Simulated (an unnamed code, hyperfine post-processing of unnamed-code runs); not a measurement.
# From spin density to shift: 7Li in LiMnF4

A spin-polarised calculation (DFT, r2SCAN, plane-wave PAW, default files (PAW set soft_2), collinear spin, scalar-relativistic; the unnamed code) with all Mn moments parallel (S = 2 each) puts a spin density ρ↑ − ρ↓ of 0.006305 e/Å³, counted along the moments, at one Li nucleus (6 Mn through links of 122 to 125° (4) and 138° (2)). Take g = 2, spin-only moments and Θ = 0 K (a pure Curie law); γ/2π of 7Li is 16.5483 MHz/T.

**Task.** Find the contact field, the hyperfine constant and the contact shift at 330 K and 290 K, supposing that the crystal is a paramagnet with these local moments at both.

1. A spin density ρ_s carries a moment density μB ρ_s, and the contact field is B_c = (2μ₀/3) μB ρ_s. For 1 e/Å³ that is 7.769 T, so B_c = 0.04898 T.

2. With H = A S·I summed over the ions, A = γB_c/(2πS) = 16.5483 × 0.04898 / 2 = 0.405 MHz.

3. In a field B0 the paramagnet reaches only a fraction of saturation, M/M_sat = g μB (S + 1) B0 / [3 k_B (T − Θ)]. At 330 K this is 4.0710e-03 per tesla, or 1.91 % at 4.7 T.

4. The shift is that fraction of B_c over B0, so B0 drops out: δ = 0.04898 × 4.0710e-03 × 10⁶ = 199 ppm at 330 K.

5. At 290 K it scales by (330 − Θ)/(290 − Θ) = 1.138, to 227 ppm.

6. The sign says that the spin at the nucleus is parallel to the Mn moments, as where half-filled orbitals delocalise onto the site. Over this level and the 2 others of the session's ladder with the same moment and an open gap (any hybrids aside), the field runs from 0.0444 to 0.0672 T. Spin flips in this cell gave a rough Θ of -66 K, not relied on, which would scale the first shift by 0.83. Orbital and pseudocontact parts are not included.

Cost of the run (unnamed code, SCF and fields at the nuclei, r2SCAN, spin-polarised, LiMnF4, 12 atoms, k-mesh 5×5×5, cutoff 500 eV): 74 s of wall time on 4 threads of Arm Neoverse V1, shared host.

[Hosts, paths, dates, database ids (printed as entryN), source tags and the programs' standing remarks are cut or masked in the printed files.]
